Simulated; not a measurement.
# Screening in Bi2Te2Pb2S3 (P-3m1), part 2 of 2

Wanted: ε∞ of Bi2Te2Pb2S3 (P-3m1) from perturbation theory, a sum over states and the RPA step of G0W0, with cost.

Linear response on PBE, plane waves, PAW. Known limits of the many-body steps: not at the basis limit; model gap, bands may invert with spin-orbit coupling; no spin-orbit coupling; coarse k mesh.

So far. Step 2 (Response to a homogeneous field): One over ε∞ averages 0.05, well under the quarter of exact exchange in PBE0, which by this rule of thumb may open the gap too far. Step 3 (Independent-particle spectrum): The sum gives ε∞ = 20.96 and 19.52 without local fields.

In doubt: the program warns that the response may not be converged on this k-mesh (step 2), which bears on dielectric and field responses.

**3. Independent-particle spectrum (continued)**

Level of this step: independent-particle optics on PBE, plane waves, PAW.

The loss function has structure finer than the step of the table below, so its rows give means over 1 eV, whole bins alone (the curve runs from 0 to 25 eV). Peaks (eV: height): xx=yy 16.1: 2.95, 21.0: 1.29; zz 16.1: 3.24, 21.0: 1.45.

Independent particles, no local fields, Gaussian width 0.2 eV. Table of loss function by photon energy; means over each step:

```
photon energy (eV)    xx=yy       zz
                 1  0.00290  0.00457
                 2   0.0143   0.0126
                 3   0.0345   0.0279
                 4   0.0563   0.0506
                 5    0.121    0.111
                 6    0.308    0.314
                 7    0.288    0.296
                 8    0.228    0.224
                 9    0.305    0.269
                10    0.417    0.381
                11    0.501    0.463
                12    0.615    0.609
                13    0.832    0.852
                14     1.26     1.25
                15     1.89     1.97
                16     2.80     2.91
                17     2.25     2.23
                18     1.11     1.11
                19     1.07     1.05
                20    0.790    0.788
                21    0.990     1.04
                22    0.583    0.516
                23    0.311    0.290
                24    0.247    0.270
```

**4. RPA screening from the G0W0 run**

Now the one-shot GW correction: screening in the RPA, then the self-energy of the levels asked for.

This step: G0W0 on PBE, plane waves, PAW.

Contents of input.yaml:

```yaml
crystal:
  lattice:
    - [4.25788, 0.0, 0.0]
    - [-2.12894, 3.6874322463, 0.0]
    - [0.0, 0.0, 16.9431]
  atoms:
    - { symbol: Bi, position: [0.0, 0.0, 0.19477] }
    - { symbol: Bi, position: [0.0, 0.0, 0.80523] }
    - { symbol: Te, position: [0.3333333333, 0.6666666667, 0.9106] }
    - { symbol: Te, position: [0.6666666667, 0.3333333333, 0.0894] }
    - { symbol: Pb, position: [0.3333333333, 0.6666666667, 0.60123] }
    - { symbol: Pb, position: [0.6666666667, 0.3333333333, 0.39877] }
    - { symbol: S, position: [0.3333333333, 0.6666666667, 0.29817] }
    - { symbol: S, position: [0.6666666667, 0.3333333333, 0.70183] }
    - { symbol: S, position: [0.0, 0.0, 0.5] }
kpoints:
  mp_grid: { grid: [6, 6, 2] }
hamiltonian:
  xc: pbe
scf:
  occupations: { method: fixed }
gw:
  n_empty_bands: 794
  ecut_chi: 120.0
  qp_bands: [v3, c3]
  qp_kpoints: band_edges
  screening: { model: contour_deformation }
```

On the command line:

```
> dft run input.yaml --threads 3 --pin off --max-ram 64512MiB --backend cuda --events-out ev --progress --plain --runs-dir out --devices 1 --max-vram 24GiB  # rebuilt from the run's record
```

Numbers of over 12 decimals in the logs are rounded to 6 here.

The log of the run:

```text
GPUs: using 1 of 1 available (devices: 1).
[...]
GPU FFT provider: cuFFT
GPU libraries: cuBLAS 13.8.2, cuFFT 12.4.0, cuSOLVER 12.3.4
Crystal: 9 atoms, lattice volume = 266.018 Å³
Basis set: ecut = 420 eV, 5175 PW (Γ)
Bands: 65, of which v1, the nominal top of the filled ones, is band 54 counted from 1 (53 counted from 0)
Symmetry: 12 space group operations
[...]
k-points: 14 of 72
[...]
12    53      7.5071   -16.8135     1.4013   -15.0645  0.7318     7.1407     7.1594  root ?
    12    54      7.5071   -16.8135     1.4013   -15.0645  0.7318     7.1407     7.1594  root ?
    12    55      9.9862    -9.1256    -3.4641   -12.5795  0.7625     9.9760     9.9760  root
    12    56      9.9862    -9.1256    -3.4641   -12.5795  0.7625     9.9760     9.9760  root
    12    57     10.3305    -8.8421    -3.6013   -12.4536  0.7621    10.3407    10.3407  root
[key lines of the parts left out:]
SCF converged after 8 iterations
Free energy (F): -65275.656056 eV
Fermi energy:    8.308407 eV
```

It took 2.4 min on 1 × NVIDIA H100 80GB HBM3 (shared by 3 runs) with 3 threads of AMD EPYC 7R13 (Zen 3), shared host; peak memory 4 GiB.

This step gave:

```
bands summed                                 : 848
RPA ε∞ on this mesh (eigenvalues)            : 18.26, 18.26, 21.89
plane waves in the screening matrix          : 811
G0W0 gap on the mesh                         : 0.6278 eV
k of the valence top                         : 0, 0, 0
k of the conduction bottom                   : 0, 0, 0
starting gap on the mesh                     : 0.3806 eV
least direct G0W0 gap on the computed points : 0.6278 eV
```

The gap on the mesh goes from 0.38 eV to 0.63 eV, a correction of +0.25 eV. The program marks an edge row as in doubt. Between the two edge states, bare exchange in place of the xc potential would open the gap by 3.80 eV, and correlation takes back 3.55 eV.

Mean over the mesh in bins of 0.25 1/Å. Table of static inverse dielectric function, diagonal by length of q+G:

```
length of q+G (Å⁻¹)  static inverse dielectric function, diagonal
               0.31                                         0.101
               0.56                                         0.167
               0.79                                         0.239
               1.01                                         0.315
               1.26                                         0.400
               1.51                                         0.482
               1.77                                         0.557
               2.02                                         0.623
               2.26                                         0.680
               2.50                                         0.727
               2.75                                         0.769
               3.00                                         0.805
               3.25                                         0.837
               3.51                                         0.866
               3.75                                         0.891
               4.00                                         0.911
               4.25                                         0.928
               4.50                                         0.942
               4.75                                         0.953
               5.00                                         0.963
               5.25                                         0.970
               5.49                                         0.977
```

**5. The values together**

Times are wall times on 1 × NVIDIA H100 80GB HBM3 (shared by 3 runs) with 3 threads of AMD EPYC 7R13 (Zen 3), shared host, good to a factor of about two.

```
                                          method                            mesh  ε∞, low  middle   high   mean     time
perturbation theory (local fields and xc kernel)  6×6×2 (response on 576 points)    16.06   20.09  20.09  18.75     97 s
               sum over states (no local fields)                           6×6×2    19.52   20.96  20.96  20.48     89 s
           RPA with local fields, on the GW mesh                           6×6×2    18.26   18.26  21.89  19.47  2.4 min
```

**6. What came out**

| Item | Value |
| --- | --- |
| perturbation theory (local fields and xc kernel) | 16.06, 20.09, 20.09 |
| sum over states (no local fields) | 19.52, 20.96, 20.96 |
| RPA with local fields, on the GW mesh | 18.26, 18.26, 21.89 |

Mean Born effective charge: Bi1 4.88, Te3 -2.19, Pb5 4.62, S7 -4.98, S9 -4.67 e. The ε₂ (xx=yy) has its highest peak at 2.4 eV. The most distinct maxima of the loss function (xx=yy) lie at 16.1 and 21.0 eV, the highest at 16.1 eV. The sum without local fields gives 20.48 in the mean against 18.75 by perturbation theory; local fields lower ε∞ and the xc kernel gives part of it back, though the sum also carries the error of its own mesh. The RPA values on the 6×6×2 mesh average 1.04 times those of perturbation theory (means 19.47 and 18.75, which can hide unlike anisotropies). Without the xc kernel RPA should lie a little lower; it lies higher here. Perturbation theory sums its response on a denser mesh of its own, so the coarser sum of the GW run is the likely cause. Ions are clamped, so the lattice part of the static constant is not in these numbers.

[Paths, hosts, dates, memory and timing lines, banners, echoed tables and standing remarks are left out of the program output.]

[Logs are printed without paths, hosts, clocks, repeated set-up lines and the standing remarks that a program may print on its own settings, such as how far it seeks lower states.]

[Runs of the session that timed out or met a known fault of the program may be left out.]

[Cells called generated may have been cut or substituted from an entry of the Crystallography Open Database or the Materials Project.]

[Hosts, paths, dates, database ids (printed as entryN), source tags and the programs' standing remarks are cut or masked in the printed files.]
